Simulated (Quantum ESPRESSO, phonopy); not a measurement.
## HfO2: optical frequency at Gamma without the LO-TO term, mode 7 against V/V0, fitted and tested on a withheld row

System: HfO2, 1 Hf and 2 O in the cell, space group Fm-3m. Cell as run: a = 3.576, b = 3.576, c = 3.576 Å, angles 60.0, 60.0, 60.0°, 3 atoms. From the study “HfO2 (Fm-3m): a volume series of phonon spectra”.

Method: DFT PBE+D3(BJ), scalar-relativistic, plane waves, GBRV ultrasoft pseudopotentials (Quantum ESPRESSO 7.5). Settings shared by all rows: cutoff 45 Ry. Imaginary modes appear at V/V0 = 0.97, 0.985, 1, 1.015, 1.03 and 1.05, so too few stable volumes remain for a free-energy fit. The printed pressures lie 0.32 GPa below −dE/dV of the same runs on average, in a series that spans 20 GPa: energy and stress disagree, as they do when the basis is incomplete, so the pressures are not converged. The supercell is small, so only a few wavevectors are exact.

The table, with one value held back:

```csv
V/V0,"optical frequency at Gamma without the LO-TO term, mode 7 (cm⁻¹)"
0.97,610.67
0.985,597.02
1,583.65
1.015,570.62
1.03,?
1.05,541.96
```

Q: What optical frequency at Gamma without the LO-TO term, mode 7 should the row at V/V0 = 1.03 hold? Fit a suitable law to the other rows.

**Law.** A mode with a constant Grüneisen parameter γ obeys ln ω = const − γ ln V, a straight line in u = ln(V/1.015). In symbols, ln ω = c0 + c1 u, with optical frequency at Gamma without the LO-TO term, mode 7 in cm⁻¹.

**Fit.** Least squares on 5 rows: the means are -0.0112674 for u and 6.36356 for ln ω; the sums about the means are Sxx = 0.00369282 and Sxy = -0.00557082. So c1 = Sxy/Sxx = -1.5086 and c0 = 6.36356 − c1 × (-0.0112674) = 6.34656.

```csv
V/V0,u,ln ω,computed,fit,computed − fit
0.97,-0.045348,6.4146,610.67,610.924,-0.254
0.985,-0.030002,6.3920,597.02,596.943,0.077
1,-0.014889,6.3693,583.65,583.487,0.163
1.015,0,6.3467,570.62,570.527,0.093
1.05,0.033902,6.2952,541.96,542.081,-0.121
```

The slope gives γ = −c1 = 1.51: the frequency falls as the cell expands.

**Prediction.** At V/V0 = 1.03, u = 0.01467, the fit gives ln ω = 6.3244, so the law predicts 558.039 cm⁻¹. The computed value is 558.33 cm⁻¹, 0.291 above the prediction (0.1 % of it). The row lies between fitted rows, so this is an interpolation.

Measured cost of this study's runs, whether or not they are used above (PBE+D3(BJ), HfO2, cutoff 45 Ry), on shared hosts:

| program | run | atoms | k-mesh | supercell | hardware | runs | wall time |
| --- | --- | --- | --- | --- | --- | --- | --- |
| Quantum ESPRESSO's pw.x | SCF | 3 | 6×6×6 | – | 8 MPI ranks of Arm Neoverse V1 | 1 | 2.4 s |
| Quantum ESPRESSO's pw.x | cell relaxation | 3 | 8×8×8 | – | 8 MPI ranks of Arm Neoverse V1 | 1 | 18 s |
| Quantum ESPRESSO's pw.x | SCF | 3 | 8×8×8 | – | 8 MPI ranks of Arm Neoverse V1 | 6 | 4.4 to 5.5 s each |
| Quantum ESPRESSO's d3hess.x | Hessian of the dispersion term | 3 | 8×8×8 | – | 1 thread of Arm Neoverse V1 | 5 | 3.3 to 3.7 s each |
| Quantum ESPRESSO's ph.x | phonons by linear response | 3 | 8×8×8 | – | 8 MPI ranks of Arm Neoverse V1 | 6 | 70 to 75 s each |
| Quantum ESPRESSO's pw.x | SCF | 24 in the unit cell | 3×3×3 | 2×2×2 | 4 MPI ranks of Arm Neoverse V1 | 7 | 2.5 to 3.7 min each |

Each time is that of one step. Some steps read the files of earlier runs, which need not all be listed here.

[Logs are printed without paths, hosts, clocks, repeated set-up lines and the standing remarks that a program may print on its own settings, such as how far it seeks lower states.]

[Hosts, paths, dates, database ids (printed as entryN), source tags and the programs' standing remarks are cut or masked in the printed files.]

[A step with changed settings may run another functional than the one named; its input shows which.]
